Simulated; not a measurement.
## AcCl3: band edges against volume

How does the volume move the gap of AcCl3?

Calculated with an electronic-structure code; DFT LDA, scalar-relativistic, plane waves, PAW.

The database entry behind the starting cell is an old determination (1948), so it need not match the best structure at ambient conditions.

## 1. Starting point

Symmetry: P6_3/m, No. 176, hexagonal system. The conventional cell has a = 7.630 Å, b = 7.630 Å, c = 4.560 Å, α = 90.00°, β = 90.00°, γ = 120.00°. Nearest to Ac lie 9 Cl at 3.03 to 3.09 Å. Cl has 3 Ac at 3.03 to 3.09 Å nearest. Farther neighbours and most contacts between anions are not listed.

## 2. The cell as tabulated

The cell keeps its given size, so that the results do not carry the functional's error in volume. The ions relax in it.

File input.yaml:

```yaml
crystal:
  lattice:
    - [7.63, 0.0, 0.0]
    - [-3.815, 6.607774, 0.0]
    - [0.0, 0.0, 4.56]
  atoms:
    - { symbol: Ac, position: [0.333333, 0.666667, 0.25] }
    - { symbol: Ac, position: [0.666667, 0.333333, 0.75] }
    - { symbol: Cl, position: [0.375, 0.292, 0.25] }
    - { symbol: Cl, position: [0.083, 0.375, 0.75] }
    - { symbol: Cl, position: [0.708, 0.083, 0.25] }
    - { symbol: Cl, position: [0.625, 0.708, 0.75] }
    - { symbol: Cl, position: [0.917, 0.625, 0.25] }
    - { symbol: Cl, position: [0.292, 0.917, 0.75] }
kpoints:
  mp_grid: { grid: [6, 6, 6] }
hamiltonian:
  xc: lda
scf:
  occupations: { method: gaussian, width: 0.02 }
output:
  forces: true
  stress: true
  eigenvalues: true
  populations: true
relax:
  adjacent_minimum: "off"
  f_tol: 0.001
  max_steps: 60
```

On the command line:

```sh
$ dft run input.yaml --threads 4 --pin off --max-ram 9216MiB --backend cpu --events-out ev --progress --plain --runs-dir out
```

Numbers of over 12 decimals in the logs are rounded to 6 here.

What it wrote:

```text
Warning: the atoms were moved onto the symmetric positions of the space group found under crystal.symmetry.tolerance 1.0e-5 (fractional; no operation is sought that the atoms, as they stand in a round, miss by more than twice it, and no atom is moved by as much as it), and the run uses the moved positions. Before a round's move an operation carried an atom to 7.63e-6 Å from where it should land, the largest such dist [...]
Warning: output.stress: scf.convergence.dr2_threshold = 1e-9 eV (the default of a walk held to its f_tol) is looser than the 8e-10 eV advised for a printed stress (1e-10 eV for each atom of the cell: 8). What an SCF threshold leaves in a stress goes as its square root, and in the free energy as the threshold itself, and one threshold admits the most on a small cell: [figures from the program's tests cut] Every solve  [...]
Ac: projections on atomic orbitals take those of the free atom [Xe 4f14] 5d10 5f0 6s2 6p6 6d1 7s2, of charge +0.00 (hamiltonian.pseudopotentials.projection_atoms); the dataset's partial waves leave at most 8.6e-6 of an orbital's norm unspanned inside its sphere
Engine: dft, x86_64-unknown-linux-gnu
Pseudopotentials: kind: paw
Pseudopotential: Ac, paw, valence charge 21, recommended cutoff 590 eV (normal), Ac.paw
Pseudopotential: Cl, paw, valence charge 7, recommended cutoff 420 eV (normal), Cl.paw
Functional definition: SPW92
  exchange = slater_x
  correlation = pw_c
Crystal: 8 atoms, lattice volume = 229.903 Å³
Basis set: ecut = 590 eV, 7471 PW (Γ)
Bands: 51, of which v1, the nominal top of the filled ones, is band 42 counted from 1 (41 counted from 0)
Symmetry: 12 space group operations
Space group: P63/m (ITA 176), of the structure as read, at distance tolerance 6.1e-5 Å
k-points: 32 of 216
Non-local potential: Ac, projectors of the file, l = 0: 3, l = 1: 3, l = 2: 3, l = 3: 3
Non-local potential: Cl, projectors of the file, l = 0: 2, l = 1: 2, l = 2: 2
PAW form: soft (Blöchl's): semilocal exchange-correlation on the pseudo side does not see the compensation charge
PAW frozen core: Ac, regenerated for the run's functional, and the local potential with it (the file was generated under x = pbe(κ = 0.804, μ = 0.219515), c = pbe(β = 0.066725))
PAW frozen core: Cl, regenerated for the run's functional, and the local potential with it (the file was generated under x = pbe(κ = 0.804, μ = 0.219515), c = pbe(β = 0.066725))
PAW one-centre angular grid: Ac, 590 points (default); XC on 64 Gauss nodes
PAW one-centre angular grid: Cl, 110 points (default); XC on 64 Gauss nodes
Initial density: superposition of atomic densities (chi_scale 0.1, normalization cell, long waves kept (reshape's long-wave potential 0.08 eV rms))
Initial wavefunctions: pseudopotential atomic-orbital guess
Functional: x = slater, c = lda
SCF iter   1: F=—  HF=-37646.045344 eV  |F-HF|=—  |Δ(HF+E_count)|=         —  Δρ=7.53e-2  dr2=3.75e1  ethr=3.10e-3  ⟨swp⟩=18.5  Hψ=11869  notcnv=0
preconditioner: auto → Resta (q_TF=auto, 2.307 Å⁻¹)  ε∞=5.2  [insulator: Δε(μ)=2.067 eV  Ē_g=9.297 eV  σ=0.020 eV  W_gap=1.00  n_scr=44 (ndim 8)  ℏωp=19.0 eV  f_vac=0.073  D(μ)=0.00/eV (n_scr^D=0)  ε∞_Penn≈5.2]
SCF iter   2: F=—  HF=-37637.641755 eV  |F-HF|=—  |Δ(HF+E_count)|=    8.40e0  Δρ=1.89e-2  dr2=2.28e0  ethr=3.10e-3  ⟨swp⟩=9.2  Hψ=5938  notcnv=0  defer=126
SCF iter   3: F=—  HF=-37636.924278 eV  |F-HF|=—  |Δ(HF+E_count)|=   7.17e-1  Δρ=9.00e-3  dr2=4.98e-1  ethr=2.72e-3  ⟨swp⟩=6.9  Hψ=3104  notcnv=0  defer=119
SCF iter   4: F=—  HF=-37636.734079 eV  |F-HF|=—  |Δ(HF+E_count)|=   1.90e-1  Δρ=2.02e-3  dr2=1.78e-2  ethr=5.93e-4  ⟨swp⟩=7.4  Hψ=3788  notcnv=0  defer=132
SCF iter   5: F=—  HF=-37636.734466 eV  |F-HF|=—  |Δ(HF+E_count)|=   3.87e-4  Δρ=5.80e-4  dr2=1.65e-3  ethr=2.12e-5  ⟨swp⟩=6.2  Hψ=3132  notcnv=0  defer=138
SCF iter   6: F=—  HF=-37636.735178 eV  |F-HF|=—  |Δ(HF+E_count)|=   7.12e-4  Δρ=1.64e-4  dr2=1.78e-4  ethr=1.97e-6  ⟨swp⟩=3.5  Hψ=2404  notcnv=0  defer=119
SCF iter   7: F=—  HF=-37636.735295 eV  |F-HF|=—  |Δ(HF+E_count)|=   1.17e-4  Δρ=5.43e-5  dr2=1.02e-5  ethr=2.12e-7  ⟨swp⟩=2.5  Hψ=2303  notcnv=0  defer=114
SCF iter   8: F=—  HF=-37636.735407 eV  |F-HF|=—  |Δ(HF+E_count)|=   1.12e-4  Δρ=1.84e-5  dr2=1.13e-6  ethr=1.21e-8  ⟨swp⟩=2.3  Hψ=2584  notcnv=0  defer=111
SCF iter   9: F=-37636.735407 eV  HF=-37636.735407 eV  |F-HF|=2.89e-8  |Δ(HF+E_count)|=   6.25e-8  Δρ=3.73e-6  dr2=7.88e-8  ethr=1.19e-10  ⟨swp⟩=23.8  Hψ=13791  notcnv=0
SCF 1 converged in 9 iterations: F = -37636.735407 eV  dr2 = 7.88e-8
  greatest PAW one-centre occupation: 0.994 electrons in one spin orbital (limit 2), on the Ac atom at site 1 (counted from 0), in its partial waves of l = 2
relax step   1: F+E_penalty+E_count = -37636.73540663 eV  Δ(F+E_penalty+E_count) = +0.000e0 eV  max|allowed force component| = 5.186e-1 eV/Å  Δτ_max = 0.0000 Å  (9 SCF iters, dr2 threshold 1.00e-7 eV, accepted)
Initial density: handed on by an earlier stage of this run
Initial wavefunctions: those handed on with the density
iter 1 solved again at ethr=1.44e-4 eV; its pass at ethr=3.10e-3 eV (dr2=1.21e-1 eV) is discarded
SCF iter   1: F=—  HF=-37637.001102 eV  |F-HF|=—  |Δ(HF+E_count)|=         —  Δρ=6.56e-3  dr2=1.18e-1  ethr=1.44e-4  ⟨swp⟩=2.8  Hψ=5919  notcnv=0  defer=60
preconditioner: auto → Resta (q_TF=auto, 2.307 Å⁻¹)  ε∞=3.4  [insulator: Δε(μ)=4.931 eV  Ē_g=12.129 eV  σ=0.020 eV  W_gap=1.00  n_scr=44 (ndim 8)  ℏωp=19.0 eV  f_vac=0.131  D(μ)=0.00/eV (n_scr^D=0)  ε∞_Penn≈3.4]
SCF iter   2: F=—  HF=-37636.969440 eV  |F-HF|=—  |Δ(HF+E_count)|=   3.17e-2  Δρ=3.01e-3  dr2=2.07e-2  ethr=1.41e-4  ⟨swp⟩=2.3  Hψ=2367  notcnv=0  defer=60
SCF iter   3: F=—  HF=-37636.963684 eV  |F-HF|=—  |Δ(HF+E_count)|=   5.76e-3  Δρ=6.64e-4  dr2=1.12e-3  ethr=2.46e-5  ⟨swp⟩=3.8  Hψ=2674  notcnv=0  defer=60
SCF iter   4: F=—  HF=-37636.963655 eV  |F-HF|=—  |Δ(HF+E_count)|=   2.94e-5  Δρ=1.06e-4  dr2=6.10e-5  ethr=1.33e-6  ⟨swp⟩=2.6  Hψ=2628  notcnv=0  defer=60
SCF iter   5: F=-37636.963686 eV  HF=-37636.963683 eV  |F-HF|=3.54e-6  |Δ(HF+E_count)|=   2.79e-5  Δρ=3.41e-5  dr2=5.07e-6  ethr=2.00e-8  ⟨swp⟩=18.6  Hψ=8918  notcnv=0
SCF 2 converged in 5 iterations: F = -37636.963686 eV  dr2 = 5.07e-6
relax step   2: F+E_penalty+E_count = -37636.96368606 eV  Δ(F+E_penalty+E_count) = -2.283e-1 eV  max|allowed force component| = 9.136e-2 eV/Å  Δτ_max = 0.1692 Å  (5 SCF iters, dr2 threshold 1.68e-5 eV, accepted)
SCF iter   1: F=—  HF=-37636.970371 eV  |F-HF|=—  |Δ(HF+E_count)|=         —  Δρ=9.06e-4  dr2=2.14e-3  ethr=2.68e-5  ⟨swp⟩=5.0  Hψ=3919  notcnv=0  defer=62
preconditioner: auto → Resta (q_TF=auto, 2.307 Å⁻¹)  ε∞=3.4  [insulator: Δε(μ)=4.936 eV  Ē_g=12.144 eV  σ=0.020 eV  W_gap=1.00  n_scr=44 (ndim 8)  ℏωp=19.0 eV  f_vac=0.127  D(μ)=0.00/eV (n_scr^D=0)  ε∞_Penn≈3.4]
SCF iter   2: F=—  HF=-37636.969852 eV  |F-HF|=—  |Δ(HF+E_count)|=   5.19e-4  Δρ=4.20e-4  dr2=3.39e-4  ethr=2.54e-6  ⟨swp⟩=2.0  Hψ=2462  notcnv=0  defer=62
SCF iter   3: F=—  HF=-37636.969881 eV  |F-HF|=—  |Δ(HF+E_count)|=   2.88e-5  Δρ=9.92e-5  dr2=1.76e-5  ethr=4.03e-7  ⟨swp⟩=2.0  Hψ=2146  notcnv=0  defer=62
SCF iter   4: F=—  HF=-37636.969878 eV  |F-HF|=—  |Δ(HF+E_count)|=   2.63e-6  Δρ=1.34e-5  dr2=6.17e-7  ethr=2.10e-8  ⟨swp⟩=2.8  Hψ=2567  notcnv=0  defer=62
SCF iter   5: F=-37636.969878 eV  HF=-37636.969878 eV  |F-HF|=7.07e-9  |Δ(HF+E_count)|=   2.60e-8  Δρ=4.58e-6  dr2=1.15e-7  ethr=6.21e-10  ⟨swp⟩=16.1  Hψ=8114  notcnv=0
SCF 3 converged in 5 iterations: F = -37636.969878 eV  dr2 = 1.15e-7
relax step   3: F+E_penalty+E_count = -37636.96987840 eV  Δ(F+E_penalty+E_count) = -6.192e-3 eV  max|allowed force component| = 4.286e-3 eV/Å  Δτ_max = 0.0233 Å  (5 SCF iters, dr2 threshold 5.22e-7 eV, accepted)
[...]
relax step   4: F+E_penalty+E_count = -37636.96987842 eV  Δ(F+E_penalty+E_count) = -2.539e-8 eV  max|allowed force component| = 4.291e-3 eV/Å  Δτ_max = 0.0000 Å  (4 SCF iters, accepted)
SCF iter   1: F=—  HF=-37636.969773 eV  |F-HF|=—  |Δ(HF+E_count)|=         —  Δρ=3.41e-5  dr2=1.56e-6  ethr=4.07e-8  ⟨swp⟩=2.0  Hψ=3113  notcnv=0  defer=2
SCF iter   2: F=—  HF=-37636.969890 eV  |F-HF|=—  |Δ(HF+E_count)|=   1.18e-4  Δρ=1.91e-5  dr2=5.36e-7  ethr=1.86e-9  ⟨swp⟩=1.0  Hψ=1888  notcnv=0  defer=2
SCF iter   3: F=—  HF=-37636.969890 eV  |F-HF|=—  |Δ(HF+E_count)|=   9.77e-8  Δρ=1.53e-6  dr2=3.52e-9  ethr=6.38e-10  ⟨swp⟩=2.6  Hψ=2590  notcnv=0  defer=2
SCF iter   4: F=-37636.969890 eV  HF=-37636.969890 eV  |F-HF|=1.46e-11  |Δ(HF+E_count)|=  3.42e-10  Δρ=3.76e-7  dr2=3.78e-10  ethr=1.37e-12  ⟨swp⟩=11.3  Hψ=8301  notcnv=0
SCF 5 converged in 4 iterations: F = -37636.969890 eV  dr2 = 3.78e-10
relax step   5: F+E_penalty+E_count = -37636.96989037 eV  Δ(F+E_penalty+E_count) = -1.194e-5 eV  max|allowed force component| = 4.578e-5 eV/Å  Δτ_max = 0.0009 Å  (4 SCF iters, accepted)
SCF converged after 4 iterations
Free energy (F): -37636.969890 eV
Harris-Foulkes:  -37636.969890 eV  (|F-HF|=1.46e-11)
Internal energy: -37636.969890 eV  (E = F + TS)
E sigma→0 (E₀):  -37636.969890 eV
Fermi energy:    6.950965 eV
--- Per-component energies (eV) ---
  E_band       = -1549.950170
  E_kinetic    = 1762.649859
  E_local      = -10072.443374  (includes V_loc(G=0)·N_el)
  E_nonlocal   = 1457.465054
  E_hartree    = 3676.130078
  E_xc         = -1864.309974
  E_vxc        = -1181.986276  (∫ρ·V_xc dr)
  E_paw        = -26345.755809  (= ΣΔE_a)
  E_vpaw       = -867.897437  (= ΣTr[D̂ρ^β])
  E_aug_tail   = 0.001636  (compensation charges beyond the density's cutoff)
  E_ewald      = -6252.569505
  E_core_change = 1.862145  (= ΣΔE_core)
  E_smearing   = -0.000000  (= −TS)
  E_closure    = -0.000000  (closes the sum)
  Σ components = -37636.969890   (vs F -37636.969890, Δ=0.00e0)
--- Forces (eV/Å), atoms counted from 1 ---
  atom   1  Ac     0.00000000     0.00000000     0.00000000
  atom   2  Ac    -0.00000000    -0.00000000    -0.00000000
  atom   3  Cl     0.00003550     0.00003008     0.00000000
  atom   4  Cl    -0.00000830     0.00004578     0.00000000
  atom   5  Cl    -0.00004380     0.00001570     0.00000000
  atom   6  Cl    -0.00003550    -0.00003008     0.00000000
  atom   7  Cl     0.00000830    -0.00004578     0.00000000
  atom   8  Cl     0.00004380    -0.00001570    -0.00000000
  max |Σ_I F_I| component: 2.31e-18 eV/Å
--- Stress (GPa, compression-positive) ---
       -1.656315      -0.000000      -0.000000
        0.000000      -1.656315      -0.000000
       -0.000000      -0.000000      -2.382631
  P = ⅓ Tr σ = -1.8984 GPa (-18.984 kbar)
--- Band table (eV; the first three rows and the last of 32) ---
  k-point 0: bands = [... 38 lower, 4.0303, 4.3806, 4.4084, 4.4084, 9.4176, 10.0103, 10.0103, 10.1044, ... 5 higher]
  k-point 1: bands = [... 38 lower, 3.9893, 3.9936, 4.2845, 4.2845, 9.5744, 9.9660, 9.9660, 10.5537, ... 5 higher]
  k-point 2: bands = [... 38 lower, 3.8531, 3.8531, 4.1460, 4.1460, 9.9822, 10.1638, 10.1638, 10.6901, ... 5 higher]
  k-point 31: bands = [... 38 lower, 3.9653, 3.9653, 4.1893, 4.1893, 10.7111, 10.7111, 10.7854, 10.7854, ... 5 higher]
--- Relaxed structure (5 steps of the walk, 5 accepted, 0 SCFs on fresh bases) ---
  F+E_penalty+E_count = -37636.96989037 eV   max|allowed force component| = 4.578e-5 eV/Å
  atoms:
    - { symbol: Ac, position: [0.333333, 0.666667, 0.25] }
    - { symbol: Ac, position: [0.666667, 0.333333, 0.75] }
    - { symbol: Cl, position: [0.395624, 0.309279, 0.25] }
    - { symbol: Cl, position: [0.086345, 0.395624, 0.75] }
    - { symbol: Cl, position: [0.690721, 0.086345, 0.25] }
    - { symbol: Cl, position: [0.604376, 0.690721, 0.75] }
    - { symbol: Cl, position: [0.913655, 0.604376, 0.25] }
    - { symbol: Cl, position: [0.309279, 0.913655, 0.75] }
--- Löwdin populations: 8 sites ---
  site symbol       q [e]
     0     Ac     20.6022
     1     Ac     20.6022
     2     Cl      7.1089
     3     Cl      7.1089
     4     Cl      7.1089
     5     Cl      7.1089
     6     Cl      7.1089
     7     Cl      7.1089
  spilling = 0.001691 (of n_electrons = 84.000000)
```

It took 42 s on 4 threads of Intel Xeon at 2.60GHz (Ice Lake), shared host; peak memory 1.4 GiB.

The steps of the relaxation:

| step | energy less that of the first step (eV) | largest force component (eV/Å) |
| --- | --- | --- |
| 1 | 0.0000 | 0.5186 |
| 2 | -0.2283 | 0.0914 |
| 3 | -0.2345 | 0.0043 |
| 4 | -0.2345 | 0.0043 |
| 5 | -0.2345 | 0.0000 |

The run keeps the 12 symmetry operations that it works with, so distortions that break them were not tested.

The atoms that moved most (Å):

| atom | dx | dy | dz | length |
| --- | --- | --- | --- | --- |
| Cl6 | -0.091 | -0.114 | 0.000 | 0.146 |
| Cl4 | -0.053 | 0.136 | 0.000 | 0.146 |
| Cl8 | 0.145 | -0.022 | 0.000 | 0.146 |
| Cl3 | 0.091 | 0.114 | 0.000 | 0.146 |
| Cl7 | 0.053 | -0.136 | 0.000 | 0.146 |
| Cl5 | -0.145 | 0.022 | 0.000 | 0.146 |

This step gave:

| Property | Result |
| --- | --- |
| free energy | -37636.9699 eV |
| pressure | -1.898 GPa |
| energy per atom | -4704.6212 eV |
| volume per atom | 28.74 Å³/atom |
| VBM k | 0, -0.5, 0 |
| CBM k | 0, 0, 0 |
| gap on the ground-state mesh | 4.933 eV |
| direct gap on the ground-state mesh | 5.009 eV |

The relaxation ends 29 meV an atom lower, with a largest force component of 4.6e-5 eV/Å.

## 3. Effective masses

The curvature is taken from levels at small steps around each extremum, in 13 directions and at two step lengths.

File input.yaml:

```yaml
crystal:
  lattice:
    - [7.6300000976, 0.0, 0.0]
    - [-3.8150000488, 6.6077739154, 0.0]
    - [0.0, 0.0, 4.56]
  atoms:
    - { symbol: Ac, position: [0.3333333333, 0.6666666667, 0.25] }
    - { symbol: Ac, position: [0.6666666667, 0.3333333333, 0.75] }
    - { symbol: Cl, position: [0.3956236281, 0.3092786032, 0.25] }
    - { symbol: Cl, position: [0.0863450249, 0.3956236281, 0.75] }
    - { symbol: Cl, position: [0.6907213968, 0.0863450249, 0.25] }
    - { symbol: Cl, position: [0.6043763719, 0.6907213968, 0.75] }
    - { symbol: Cl, position: [0.9136549751, 0.6043763719, 0.25] }
    - { symbol: Cl, position: [0.3092786032, 0.9136549751, 0.75] }
kpoints:
  mp_grid: { grid: [6, 6, 6] }
hamiltonian:
  xc: lda
scf:
  occupations: { method: gaussian, width: 0.01 }
  n_extra_bands: 14
output:
  eigenvalues: true
  eigenstates:
    kpoints:
      - [0.0, 0.0, 0.0]
      - [0.009714818, -0.004857409, 0.0]
      - [0.0, 0.008413279, 0.0]
      - [0.0, 0.0, 0.005805972]
      - [0.006869414, 0.00251438, 0.0]
      - [0.006869414, -0.009383793, 0.0]
      - [0.006869414, -0.003434707, 0.004105442]
      - [0.006869414, -0.003434707, -0.004105442]
      [... 98 more points cut here ...]
checkpoint:
  read: start.run
  write: ck
  compress: false
  write_wavefunctions: false
  write_every: 100000
```

What it wrote:

```text
[...]
Crystal: 8 atoms, lattice volume = 229.903 Å³
Basis set: ecut = 590 eV, 7471 PW (Γ)
Bands: 56, of which v1, the nominal top of the filled ones, is band 42 counted from 1 (41 counted from 0)
Symmetry: 12 space group operations
[...]
k-points: 32 of 216
[...]
SCF iter   1: F=—  HF=-37636.969772 eV  |F-HF|=—  |Δ(HF+E_count)|=         —  Δρ=6.87e-7  dr2=1.30e-9  ethr=1.40e-7  ⟨swp⟩=9.3  Hψ=18216  notcnv=0  defer=15
eigensolver tolerance schedule: the retry pair's looser diagonalisation over-reported the residual by 90318.65 of it (diagonalisation noise at an unbounded share of the residual, at the tolerance the schedule requests for it); recorded, not acted on — ethr = c·dr2/N_el stays at c = 1.0e-1
[...]
SCF iter   2: F=—  HF=-37636.969890 eV  |F-HF|=—  |Δ(HF+E_count)|=   1.19e-4  Δρ=4.21e-7  dr2=5.68e-10  ethr=1.55e-12  ⟨swp⟩=15.2  Hψ=10766  notcnv=0
SCF iter   3: F=-37636.969890 eV  HF=-37636.969890 eV  |F-HF|=8.73e-11  |Δ(HF+E_count)|=  8.73e-11  Δρ=2.47e-7  dr2=2.07e-10  ethr=1.00e-12  ⟨swp⟩=1.0  Hψ=3748  notcnv=0
SCF 1 converged in 3 iterations: F = -37636.969890 eV  dr2 = 2.07e-10
[...]
NSCF: frozen V_eff on 106 k-points
SCF converged after 3 iterations
Free energy (F): -37636.969890 eV
[...]
Internal energy: -37636.969890 eV  (E = F + TS)
E sigma→0 (E₀):  -37636.969890 eV
Fermi energy:    6.950930 eV
[...]
--- Band table (eV; the first three rows and the last of 32) ---
  k-point 0: bands = [... 38 lower, 4.0303, 4.3806, 4.4084, 4.4084, 9.4176, 10.0103, 10.0103, 10.1044, ... 10 higher]
  k-point 1: bands = [... 38 lower, 3.9893, 3.9936, 4.2845, 4.2845, 9.5744, 9.9660, 9.9660, 10.5537, ... 10 higher]
  k-point 2: bands = [... 38 lower, 3.8531, 3.8531, 4.1460, 4.1460, 9.9822, 10.1638, 10.1638, 10.6901, ... 10 higher]
  k-point 31: bands = [... 38 lower, 3.9653, 3.9653, 4.1893, 4.1893, 10.7111, 10.7111, 10.7854, 10.7854, ... 10 higher]
```

Run time: 33 s. Hardware: 4 threads; peak memory 1.9 GiB.

This step gave:

- gap: 4.933 eV
- least direct gap at the extrema: 5.009 eV

Principal masses from central differences at 0.008 and 0.03 1/Å; none where several bands meet, where no mass tensor could be fitted or where the gap at the point is too small for a parabola. Band extrema:

```
      band  point  k1    k2  k3  valleys in the zone  degeneracy  E - E_VBM (eV)  direct gap there (eV)  m1 (m_e)  m2 (m_e)  m3 (m_e)  DOS mass of one valley (m_e)  conductivity mass (m_e)  non-parabolicity (1/eV)
conduction      Γ   0     0   0                    1           1           4.933                  5.009     0.788     0.788      1.17                         0.899                    0.884                        -
   valence      M   0  -0.5   0                    3           1               0                  5.234      1.07      1.51      2.98                          1.69                     1.55                        -
```

Cartesian directions of the cell. Directional masses, by row:

| band | point | branch from the edge | offset from the edge (eV) | m along 100 (m_e) | m along 010 (m_e) | m along 001 (m_e) | m along 110 (m_e) | m along 101 (m_e) | m along 011 (m_e) | m along 111 (m_e) |
| --- | --- | --- | --- | --- | --- | --- | --- | --- | --- | --- |
| conduction | Γ | 1 | 0 | 0.788 | 0.788 | 1.17 | 0.788 | 0.942 | 0.942 | 0.884 |
| valence | M | 1 | 0 | 1.15 | 2.52 | 1.51 | 1.22 | 1.31 | 1.88 | 1.3 |

Band alignment, in eV, zero at the valence-band maximum:

```
              energy (eV)
conduction Γ         4.93
   valence M         0.00
```

The refined gap is 4.933 eV, within a few meV of the value on the ground-state mesh. Spin–orbit coupling is left out, and with these heavy atoms it can move the edges and change the masses.

(Part 1 of 4 ends here.)

[Launcher and loader lines and one remark on files are left out of these logs.]

[Logs are printed without paths, hosts, clocks, repeated set-up lines and the standing remarks that a program may print on its own settings, such as how far it seeks lower states.]

[Hosts, paths, dates, database ids (printed as entryN), source tags and the programs' standing remarks are cut or masked in the printed files.]
